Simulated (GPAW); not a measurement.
# SnO (Pmn2_1): G0W0 on several meshes in GPAW

How does the mesh move the gap of SnO (Pmn2_1)?

Main program and level: GPAW 26.7.0; LDA and many-body steps on it, plane waves.

## Step 1: The starting structure

The structure is orthorhombic, space group Pmn2_1 (No. 31). The conventional cell has a = 3.355 Å, b = 5.674 Å, c = 4.222 Å, α = 90.00°, β = 90.00°, γ = 90.00°. Nearest to Sn lie 3 O at 2.15 to 2.16 Å. O has 3 Sn at 2.15 to 2.16 Å nearest. Farther neighbours and most contacts between anions are not listed.

Coordinates:

```xyz
4
Lattice="3.3550 0.0000 0.0000 0.0000 5.6741 0.0000 0.0000 0.0000 4.2220" Properties=species:S:1:pos:R:3 pbc="T T T"
Sn    0.0000    1.3159    2.1665
Sn    1.6775    4.3582    0.0555
O     0.0000    5.0570    3.1110
O     1.6775    0.6171    1.0000
```

The cell and positions are those that the Materials Project relaxed with its own functionals (PBE, PBE+U or r2SCAN), kept fixed. This is not the form that SnO usually takes at ambient conditions.

## Step 2: Empty states on the mesh, 4×2×2 mesh, 192 bands

This step: GPAW 26.7.0; DFT, LDA, plane waves, PAW.

The sums over transitions need many empty states on a uniform mesh; this step solves for them.

run.py

```python
import json
import numpy as np
from gpaw.mpi import world
from gpaw import GPAW

calc = GPAW('gs.gpw').fixed_density(kpts={'size': (4, 2, 2), 'gamma': True},
    parallel={'domain': 1, 'band': 1},
    txt='nscf.txt')
calc.diagonalize_full_hamiltonian(nbands=192)
calc.write('full.gpw', mode='all')
res = {}
kpts = calc.get_ibz_k_points()
res['kpts'] = kpts
res['eigenvalues'] = [calc.get_eigenvalues(kpt=k) for k in range(len(kpts))]
res['n_electrons'] = calc.get_number_of_electrons()

if world.rank == 0:
    with open('result.json', 'w') as f:
        json.dump(res, f, default=lambda x: x.tolist())
```

Command:

```console
> mpirun -n 4 gpaw python run.py
```

Numbers of over 12 decimals in the logs are rounded to 6 here.

The log of the run:

```text
Diagonalizing LCAO Hamiltonian
Converting LCAO to pw mode
convergence criteria:
- Maximum integral of absolute [eigenst]ate change: 4e-08 eV^2 / valence electron
maximum number of iterations: 100

SCF iterations
|iter     |     time |      energy | eigst |  dens |
|iter:   1|  |             | +0.85 |       |
|iter:   2|  |             | -0.79 |       |
|iter:   3|  |             | -2.00 |       |
[...]
|iter:   7|  |             | -6.39 |       |
|iter:   8|  |             | -7.30 |       |
|iter:   9|  |             | -7.99c|       |
SCF steps: 9
  __  _  _
 | _ |_)|_||  |
 |__||  | ||/\| - 26.7.0

Input parameters:
  mode=PW(ecut=600.0),
  convergence={'density': 1e-06, 'bands': -3},
  gpts=array([20, 35, 24]),
  kpts=MonkhorstPack(size=(4, 2, 2), gamma=True),
  maxiter=100,
  nbands=28,
  occupations=Occupations(name='fermi-dirac', width=0.001, fixmagmom=False),
  parallel={'domain': 1, 'band': 1},
  xc=XC(name='LDA')
Matrix size: 2719x2719
# Writing to full.gpw (mode='all')
  [... matrices ...]

timing:  # [seconds]
  Total: 43.351  # ━━━━━━━━━━━━━━━━━━━━━━━━━━━━━━━━━━━━━━━━━━━━━━━━━━━━━━━━━━
```

Run time: 48 s. Hardware: 4 MPI ranks of Arm Neoverse V2, shared host; peak memory 3 GiB; 3.2 min of CPU time.

Numbers from this step:

```
gap                                                           : 1.853 eV
k of the valence top                                          : 0, 0, 0
k of the conduction bottom                                    : 0.5, 0.5, 0
least direct gap                                              : 2.593 eV
k points computed                                             : 12
lowest point of the top converged band, above the valence top : 87.1081 eV
```

On this mesh the gap is 1.853 eV.

## Step 3: 4×2×2

Now the one-shot GW correction: screening in the RPA, then the self-energy of the levels asked for.

This step: G0W0 on LDA, plane waves, PAW.

run.py

```python
import json
import numpy as np
from gpaw.mpi import world
from gpaw.response.g0w0 import G0W0

gw = G0W0('full.gpw',
    filename='gw',
    kpts=[0, 10],
    bands=(18, 22),
    ecut=60,
    nbands=84,
    integrate_gamma='WS',
    ppa=True)
gw.calculate()
res = {mode: {k: v for k, v in r.items() if k != 'sigma_eskwn'}
       for mode, r in gw.all_results.items()}

if world.rank == 0:
    with open('result.json', 'w') as f:
        json.dump(res, f, default=lambda x: x.tolist())
```

Command:

```console
> mpirun -n 4 gpaw python run.py
```

The log of the run:

```text
Using integrator: PointIntegrator
FrequencyGridDescriptor(from 0.000+0.000j to 0.000+27.211j eV, 2 points)
Nonperiodic BCs:  [False False False]
Using integrator: PointIntegrator
FrequencyGridDescriptor(from 0.000+0.000j to 0.000+27.211j eV, 2 points)
Nonperiodic BCs:  [False False False]
  ___  _ _ _
 |   || | | |
 | | || | | |
 |__ ||_____|
 |___|

BZ k-points: Symmetries present (total): 2

  [... matrices ...]
16 k-points: 4 x 2 x 2 Monkhorst-Pack grid + [1/8,1/4,1/4]
12 k-points in the irreducible part of the Brillouin zone
       k-points in crystal coordinates                weights
   0:     0.00000000    0.00000000    0.00000000          1/16
   1:     0.00000000    0.00000000    0.50000000          1/16
   2:     0.00000000    0.50000000    0.00000000          1/16
   3:     0.00000000    0.50000000    0.50000000          1/16
   4:     0.25000000    0.00000000    0.00000000          2/16
   5:     0.25000000    0.00000000    0.50000000          2/16
   6:     0.25000000    0.50000000    0.00000000          2/16
   7:     0.25000000    0.50000000    0.50000000          2/16
   8:     0.50000000    0.00000000    0.00000000          1/16
   9:     0.50000000    0.00000000    0.50000000          1/16
          ...
  11:     0.50000000    0.50000000    0.50000000          1/16

Distributing spins, k-points and bands (1 x 2 x 4) over 4 processes
Number of blocks: 1

Quasi particle states:
k-points (IBZ indices): [0, 10]
Band range: (18, 22)
  [... matrices ...]
Computational parameters:
Plane wave cut-off: 60 eV
Number of bands: 84
Coulomb cutoff: None
Broadening: 0.1 eV

fxc modes: GW
Kernel: RPA
Using Godby-Needs plasmon-pole approximation:
  Fitting energy: i*E0, E0 = 1.000 Hartree
Summing all q:

Calculating screened Coulomb potential
No Coulomb truncation
FrequencyGridDescriptor(from 0.000+0.000j to 0.000+27.211j eV, 2 points)
Removing empty qpoint cache files...

Calculating chi0 body with:
    Ground state adapter containing:
    Number of spins: 1
    Number of kpoints: 16
    Number of irreducible kpoints: 12
    Number of completely occupied states: 20
    Number of partially occupied states: 20
    Occupied states memory: 5.126953125 M / cpu

    Linear response parametrization:
    q_c: [0.0, 0.0, 0.0]
    Number of frequency points: 2
    Planewave cutoff: 60.0
    Number of bands: 84
    Number of planewaves: 83
    Broadening (eta): 1e-06
    comm.size: 4
    kncomm.size: 4
    blockcomm.size: 1

    Memory estimate of potentially large arrays:
        chi0_wGG: 0.210236 M / cpu
Integrating chi0 body.

Symmetries of q_c:
    Direct symmetries (Uq -> q): 2
    Indirect symmetries (TUq -> q): 2
In total 4 allowed symmetries.

  [... matrices ...]
12 groups of equivalent kpoints. 25.0% reduction.

Integral kind: response function
Integrating chi0 head and wings.

Symmetries of q_c:
    Direct symmetries (Uq -> q): 2
    Indirect symmetries (TUq -> q): 2
In total 4 allowed symmetries.

  [... matrices ...]
12 groups of equivalent kpoints. 25.0% reduction.

Integral kind: response function wings

Calculating chi0 body with:
    Ground state adapter containing:
    Number of spins: 1
    Number of kpoints: 16
    Number of irreducible kpoints: 12
    Number of completely occupied states: 20
    Number of partially occupied states: 20
    Occupied states memory: 5.126953125 M / cpu

    Linear response parametrization:
[... the further q-points ...]

Results:
f:      Occupation numbers
eps:     KS-eigenvalues [eV]
vxc:     KS vxc [eV]
exx:     Exact exchange [eV]
sigma:   Self-energies [eV]
dsigma:  Self-energy derivatives
Z:       Renormalization factors
qp:      QP-energies [eV]

k-point 0 (0): (0.000, 0.000, 0.000)                GW
band       f     eps     vxc     exx   sigma  dsigma       Z      qp
                                                                   GW
  18   1.000   2.127 -19.764 -24.880   5.167  -0.352   0.740   2.165
  19   1.000   4.150 -17.834 -19.945   2.443  -0.287   0.777   4.408
  20   0.000   6.743 -12.418  -7.667  -3.546  -0.236   0.809   7.718
  21   0.000   7.273 -14.997 -10.581  -3.058  -0.249   0.800   8.359

k-point 1 (10): (0.500, 0.500, 0.000)                GW
band       f     eps     vxc     exx   sigma  dsigma       Z      qp
                                                                   GW
  18   1.000   3.251 -15.616 -17.696   2.142  -0.277   0.783   3.300
  19   1.000   3.251 -15.616 -17.696   2.142  -0.277   0.783   3.300
  20   0.000   6.003 -14.361 -10.466  -2.723  -0.245   0.803   6.945
  21   0.000   6.003 -14.361 -10.466  -2.723  -0.245   0.803   6.945
```

Elapsed: 16 s, on 4 MPI ranks; peak memory 1.1 GiB; 64 s of CPU time.

This step gave:

```
G0W0 gap on the points computed              : 2.537 eV
least direct G0W0 gap on the computed points : 3.310 eV
Z at the valence top                         : 0.7768
Z at the conduction bottom                   : 0.8033
starting gap on the mesh                     : 1.853 eV
k of the valence top                         : 0, 0, 0
k of the conduction bottom                   : 0.5, 0.5, 0
```

The gap on the mesh goes from 1.85 eV to 2.54 eV, a correction of +0.68 eV.

## Step 4: Empty states on the mesh, 2×1×2 mesh, 94 bands

This step: DFT, LDA, plane waves, PAW.

run.py

```python
import json
import numpy as np
from gpaw.mpi import world
from gpaw import GPAW

calc = GPAW('gs.gpw').fixed_density(kpts={'size': (2, 1, 2), 'gamma': True},
    nbands=109,
    convergence={'bands': 94},
    txt='nscf.txt')
calc.write('full.gpw', mode='all')
res = {}
kpts = calc.get_ibz_k_points()
res['kpts'] = kpts
res['eigenvalues'] = [calc.get_eigenvalues(kpt=k) for k in range(len(kpts))]
res['n_electrons'] = calc.get_number_of_electrons()

if world.rank == 0:
    with open('result.json', 'w') as f:
        json.dump(res, f, default=lambda x: x.tolist())
```

Command:

```console
> mpirun -n 4 gpaw python run.py
```

The log of the run:

```text
Diagonalizing LCAO Hamiltonian
Converting LCAO to pw mode
convergence criteria:
- Maximum integral of absolute [eigenst]ate change: 4e-08 eV^2 / valence electron
maximum number of iterations: 100

SCF iterations
|iter     |     time |      energy | eigst |  dens |
|iter:   1|  |             | +3.91 |       |
|iter:   2|  |             | +2.59 |       |
|iter:   3|  |             | +1.47 |       |
[...]
|iter:  11|  |             | -6.40 |       |
|iter:  12|  |             | -7.12 |       |
|iter:  13|  |             | -7.66c|       |
SCF steps: 13
  __  _  _
 | _ |_)|_||  |
 |__||  | ||/\| - 26.7.0

Input parameters:
  mode=PW(ecut=600.0),
  convergence={'bands': 94},
  gpts=array([20, 35, 24]),
  kpts=MonkhorstPack(size=(2, 1, 2), gamma=True),
  maxiter=100,
  nbands=109,
  occupations=Occupations(name='fermi-dirac', width=0.001, fixmagmom=False),
  parallel={},
  xc=XC(name='LDA')
# Writing to full.gpw (mode='all')
  [... matrices ...]

timing:  # [seconds]
  Total: 0.025  # ━━━━━━━━━━━━━━━━━━━━━━━━━━━━━━━━━━━━━━━━━━━━━━━━━━━━━━━━━━━
```

It took 7.5 s on 4 MPI ranks; peak memory 0.81 GiB; 30 s of CPU time.

This step gave:

```
gap                                                           : 2.095 eV
k of the valence top                                          : 0, 0, 0
k of the conduction bottom                                    : 0.5, 0, 0.5
least direct gap                                              : 2.593 eV
k points computed                                             : 4
lowest point of the top converged band, above the valence top : 47.14 eV
```

On this mesh the gap is 2.095 eV.

## Step 5: 2×1×2

This step: G0W0 on LDA, plane waves, PAW.

run.py

```python
import json
import numpy as np
from gpaw.mpi import world
from gpaw.response.g0w0 import G0W0

gw = G0W0('full.gpw',
    filename='gw',
    kpts=[0, 3],
    bands=(18, 22),
    ecut=60,
    nbands=84,
    integrate_gamma='WS',
    ppa=True)
gw.calculate()
res = {mode: {k: v for k, v in r.items() if k != 'sigma_eskwn'}
       for mode, r in gw.all_results.items()}

if world.rank == 0:
    with open('result.json', 'w') as f:
        json.dump(res, f, default=lambda x: x.tolist())
```

Command:

```console
> mpirun -n 4 gpaw python run.py
```

The log of the run:

```text
Using integrator: PointIntegrator
FrequencyGridDescriptor(from 0.000+0.000j to 0.000+27.211j eV, 2 points)
Nonperiodic BCs:  [False False False]
Using integrator: PointIntegrator
FrequencyGridDescriptor(from 0.000+0.000j to 0.000+27.211j eV, 2 points)
Nonperiodic BCs:  [False False False]
  ___  _ _ _
 |   || | | |
 | | || | | |
 |__ ||_____|
 |___|

BZ k-points: Symmetries present (total): 2

  [... matrices ...]
4 k-points: 2 x 1 x 2 Monkhorst-Pack grid + [1/4,0.000000,1/4]
4 k-points in the irreducible part of the Brillouin zone
       k-points in crystal coordinates                weights
   0:     0.00000000    0.00000000    0.00000000          1/4
   1:     0.00000000    0.00000000    0.50000000          1/4
   2:     0.50000000    0.00000000    0.00000000          1/4
   3:     0.50000000    0.00000000    0.50000000          1/4

Distributing spins, k-points and bands (1 x 2 x 4) over 4 processes
Number of blocks: 1

Quasi particle states:
k-points (IBZ indices): [0, 3]
Band range: (18, 22)
  [... matrices ...]
Computational parameters:
Plane wave cut-off: 60 eV
Number of bands: 84
Coulomb cutoff: None
Broadening: 0.1 eV

fxc modes: GW
Kernel: RPA
Using Godby-Needs plasmon-pole approximation:
  Fitting energy: i*E0, E0 = 1.000 Hartree
Summing all q:

Calculating screened Coulomb potential
No Coulomb truncation
FrequencyGridDescriptor(from 0.000+0.000j to 0.000+27.211j eV, 2 points)
Removing empty qpoint cache files...

Calculating chi0 body with:
    Ground state adapter containing:
    Number of spins: 1
    Number of kpoints: 4
    Number of irreducible kpoints: 4
    Number of completely occupied states: 20
    Number of partially occupied states: 20
    Occupied states memory: 5.126953125 M / cpu

    Linear response parametrization:
    q_c: [0.0, 0.0, 0.0]
    Number of frequency points: 2
    Planewave cutoff: 60.0
    Number of bands: 84
    Number of planewaves: 83
    Broadening (eta): 1e-06
    comm.size: 4
    kncomm.size: 4
    blockcomm.size: 1

    Memory estimate of potentially large arrays:
        chi0_wGG: 0.210236 M / cpu
Integrating chi0 body.

Symmetries of q_c:
    Direct symmetries (Uq -> q): 2
    Indirect symmetries (TUq -> q): 2
In total 4 allowed symmetries.

  [... matrices ...]
4 groups of equivalent kpoints. 0.0% reduction.

Integral kind: response function
Integrating chi0 head and wings.

Symmetries of q_c:
    Direct symmetries (Uq -> q): 2
    Indirect symmetries (TUq -> q): 2
In total 4 allowed symmetries.

  [... matrices ...]
4 groups of equivalent kpoints. 0.0% reduction.

Integral kind: response function wings

Calculating chi0 body with:
    Ground state adapter containing:
    Number of spins: 1
    Number of kpoints: 4
    Number of irreducible kpoints: 4
    Number of completely occupied states: 20
    Number of partially occupied states: 20
    Occupied states memory: 5.126953125 M / cpu

    Linear response parametrization:
[... the further q-points ...]

Results:
f:      Occupation numbers
eps:     KS-eigenvalues [eV]
vxc:     KS vxc [eV]
exx:     Exact exchange [eV]
sigma:   Self-energies [eV]
dsigma:  Self-energy derivatives
Z:       Renormalization factors
qp:      QP-energies [eV]

k-point 0 (0): (0.000, 0.000, 0.000)                GW
band       f     eps     vxc     exx   sigma  dsigma       Z      qp
                                                                   GW
  18   1.000   2.127 -19.764 -24.835   5.150  -0.355   0.738   2.186
  19   1.000   4.150 -17.834 -19.684   2.288  -0.294   0.773   4.488
  20   0.000   6.743 -12.418  -7.391  -3.766  -0.246   0.803   7.756
[...]
k-point 1 (3): (0.500, 0.000, 0.500)                GW
band       f     eps     vxc     exx   sigma  dsigma       Z      qp
                                                                   GW
[...]
20   0.000   6.245 -12.472  -8.327  -3.171  -0.254   0.797   7.022
  21   0.000   6.245 -12.472  -8.327  -3.171  -0.254   0.797   7.022
```

Wall time 4.5 s (4 MPI ranks); peak memory 1.1 GiB; 18 s of CPU time.

This step gave:

```
G0W0 gap on the points computed              : 2.534 eV
least direct G0W0 gap on the computed points : 3.267 eV
Z at the valence top                         : 0.7726
Z at the conduction bottom                   : 0.7974
starting gap on the mesh                     : 2.095 eV
k of the valence top                         : 0, 0, 0
k of the conduction bottom                   : 0.5, 0, 0.5
```

Against G0W0 in GPAW (4×2×2 mesh, 84 bands, screening to 60 eV, Godby-Needs plasmon pole), the gap moves by −0.003 eV.

## Step 6: Side by side

Times are wall times on 4 MPI ranks of Arm Neoverse V2, shared host, good to a factor of about two.

| run | mesh | bands | screening cutoff (eV) | DFT gap (eV) | gap on the mesh (eV) | direct (eV) | time |
| --- | --- | --- | --- | --- | --- | --- | --- |
| 4×2×2 | 4×2×2 | 84 | 60 | 1.853 | 2.537 | 3.310 | 16 s |
| 2×1×2 | 2×1×2 | 84 | 60 | 2.095 | 2.534 | 3.267 | 4.5 s |

## Step 7: Results

```json
{"4×2×2": "2.537 eV", "2×1×2": "2.534 eV", "known limits": "not at the basis limit; no spin-orbit coupling; coarse k mesh"}
```

**Reading.** 2×1×2: −0.003 eV against 4×2×2, +0.242 eV of it in the start. Bands and cutoff are finite, so the gap is not at the basis limit. The miss can reach some tenths of an eV and take either sign; the mesh is an error of its own. These stock PAW sets were not made for GW. In the G0W0 runs levels were corrected at 2 k points alone, so a gap called «on the mesh» is the least over those, and an edge elsewhere would be missed. A denser mesh or path gives a starting gap of 1.37 eV: the GW mesh misses a band edge, so its gaps are not the fundamental one. The 4×2×2 mesh is coarse for this cell, which bears on the long-range parts of exchange and screening. Mesh or cutoff lie under what a gap needs, so these runs test behaviour and cost; their gaps are not to be quoted. The many-body steps are scalar-relativistic: spin-orbit coupling is not in them.

[Paths, hosts, dates, memory and timing lines, banners, echoed tables and standing remarks are left out of the program output.]

[Logs are printed without paths, hosts, clocks, repeated set-up lines and the standing remarks that a program may print on its own settings, such as how far it seeks lower states.]

[Runs of the session that timed out or met a known fault of the program may be left out.]

[Hosts, paths, dates, database ids (printed as entryN), source tags and the programs' standing remarks are cut or masked in the printed files.]
